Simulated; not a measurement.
**What do other settings change for glassy 76Al2O3-24P2O5 (mol %) (137 atoms)?**

Density of this cell: 2.94 g/cm³. The cell holds 137 atoms: 38 Al, 12 P and 87 O. Its edges and angles: a = 11.638 Å, b = 11.638 Å, c = 11.638 Å, α = 90.0°, β = 90.0°, γ = 90.0°. 137 atoms (38 Al, 12 P, 87 O) placed at random at 2.77 g/cm³, melted at 4000 K for 10 ps at fixed volume with the Morse and Coulomb pair potential with partial charges (Pedone, Malavasi, Menziani, Cormack and Segre, J. Phys. Chem. B 110, 11780 (2006)). Quenched from 4000 K to 300 K at 50 K/ps and fixed volume, held 10 ps at zero pressure.

Geometry: as in the input.

Reference run: Kohn-Sham DFT, PBE, PAW (set soft_2), plane waves, cutoff 420 eV, Γ point, fixed occupations.

```
r.m.s. force component                           : 1.065 eV/Å
pressure                                         : 9.293 GPa
gap (highest filled to lowest empty level) : 3.506 eV
SCF cycles                                       : 9
time                                             : 16 s on 8 threads of Intel Xeon Platinum 8488C (Sapphire Rapids), shared host
```

Q: Estimate how much each variant changes the results, and its time and memory.
- cutoff 300 eV
- functional r2SCAN (500 eV)
- support functions high
- functional HSE06
- basis.precision = "f64" and scf.eigensolver.kind = "davidson"

Differences are against the plane-wave reference (Kohn-Sham DFT, PBE, PAW (set soft_2), plane waves), whose r.m.s. force component is 1.06 eV/Å. Energies are set beside the reference only for runs with its functional, potentials and electron count. The program adds a Pulay correction for the finite basis to its stress, so pressure follows the cutoff otherwise than in a code without one. Times are for 8 threads of Intel Xeon Platinum 8488C (Sapphire Rapids), shared host. The reference's time includes grids, which some other runs skip.

```
                                                          run  Δ force, r.m.s. (meV/Å)  share of r.m.s. force (%)  Δ energy (meV/atom)  Δ pressure (GPa)  Δ gap (eV)  cycles     time  host memory (GiB)
                                                    reference                        -                          -                    -                 -           -       9     16 s                2.4
                                                cutoff 300 eV                     52.0                       4.89                  272             0.232     -0.0403      10     11 s                1.7
                                   functional r2SCAN (500 eV)                      156                       14.7                    -             -5.56       0.622      10     33 s                4.9
                                       support functions high                    0.784                     0.0736                -4.71           -0.0062      7.0e-4      18  6.3 min                 13
                                             functional HSE06                      211                       19.8                    -             -5.84        1.72      15    3 min                6.3
basis.precision = "f64" and scf.eigensolver.kind = "davidson"                    0.012                     0.0012                    0                 0      1.0e-4      10     30 s                2.6
```

Among the changes of functional, dispersion, potentials or spin set against this reference, functional HSE06 moves the forces most, by 211 meV/Å r.m.s. (20 %). Among numerical settings the force difference runs from 0.012 meV/Å (basis.precision = "f64" and scf.eigensolver.kind = "davidson") to 52 meV/Å (cutoff 300 eV). At 137 atoms the run with support functions high takes roughly 24 times the time of plane waves (whose run also made extra analyses, so the like-for-like ratio is larger), in 18 SCF cycles against 9. In energy the support functions at preset levels lie below plane waves at 420 eV. Their grid holds more waves than that cutoff, so part of the difference is likely the reference's own basis error. The gap changes by +1.72 eV with HSE06. 

[Logs are printed without paths, hosts, clocks, repeated set-up lines and the standing remarks that a program may print on its own settings, such as how far it seeks lower states.]

[Hosts, paths, dates, database ids (printed as entryN), source tags and the programs' standing remarks are cut or masked in the printed files.]
